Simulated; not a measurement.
# SiO2 (P4_2/mnm): mode 4 B1g against volume, fitted and tested on a withheld row

System: SiO2 (P4_2/mnm), 4 O and 2 Si in the cell. From the study “SiO2 (P4_2/mnm): zone-centre modes under pressure”.

Method: DFT PBE, scalar-relativistic, plane waves, PAW; PAW set soft_1. Settings shared by all rows: cutoff 420 eV. These are harmonic frequencies at zero temperature: anharmonic shifts, linewidths and thermal expansion are left out. Only the zone centre was solved, so an instability at another wavevector cannot show here.

Without the LO-TO term; each mode is tracked from rest by its pattern, and modes that stay within 0.3 cm⁻¹ of each other stand once; the 10 lowest of 11 levels; shape and atoms are relaxed in each cell where symmetry leaves them free.

The table, with one value held back:

```tsv
volume (Å³/atom)	mode 4 B1g (cm⁻¹)
7.2394	?
7.4003	189.50
7.5612	200.06
7.7221	208.75
7.8829	215.87
7.9634	218.90
8.0438	221.64
8.2047	226.25
8.3656	229.78
8.5265	232.32
```

**Question.** What mode 4 B1g should the row at volume = 7.2394 Å³/atom hold? Fit a suitable law to the other rows.

**Law.** A mode obeys ln ω = const − γ ln V where its Grüneisen parameter γ is constant; over this range γ drifts, so a cubic in u = ln(V/7.9634) is fitted. In symbols, ln ω = c0 + c1 u + c2 u² + c3 u³, with mode 4 B1g in cm⁻¹.

**Fit.** Least squares on 9 rows gives c0 = 5.3889, c1 = 1.301, c2 = -7.65063 and c3 = 19.6008.

```tsv
volume (Å³/atom)	ln ω	computed	fit	computed − fit
7.4003	5.2444	189.50	189.543	-0.043
7.5612	5.2986	200.06	199.976	0.084
7.7221	5.3411	208.75	208.733	0.017
7.8829	5.3747	215.87	215.912	-0.042
7.9634	5.3886	218.90	218.962	-0.062
8.0438	5.4011	221.64	221.676	-0.036
8.2047	5.4216	226.25	226.205	0.045
8.3656	5.4371	229.78	229.700	0.080
8.5265	5.4481	232.32	232.369	-0.049
```

At u = 0 the slope gives γ = −c1 = -1.3, and γ changes by −2 c2 = 15.3 per unit of ln V.

**Prediction.** At volume = 7.2394 Å³/atom, the fit gives ln ω = 5.1784, so the law predicts 177.400 cm⁻¹. The computed value is 176.55 cm⁻¹, 0.850 below the prediction (0.5 % of it). The row lies beyond the fitted rows, so this is an extrapolation.

So the prediction fails: the law follows the fitted rows but not this one.

Measured cost of this study's runs, whether or not they are used above (PBE, SiO2, 6 atoms, cutoff 420 eV), all on 4 threads of Intel Xeon Platinum 8259CL at 2.50GHz (Skylake/Cascade Lake), shared host:

| run | k-mesh | runs | wall time |
| --- | --- | --- | --- |
| cell relaxation | 6×6×8 | 1 | 6 s |
| cell relaxation | 8×8×8 | 10 | 2.7 to 12 s each |
| DFPT phonons and Raman tensors | 8×8×8 | 1 | 2 min |
| DFPT phonons | 8×8×8 | 9 | 49 to 58 s each |

[Logs are printed without paths, hosts, clocks, repeated set-up lines and the standing remarks that a program may print on its own settings, such as how far it seeks lower states.]

[Hosts, paths, dates, database ids (printed as entryN), source tags and the programs' standing remarks are cut or masked in the printed files.]
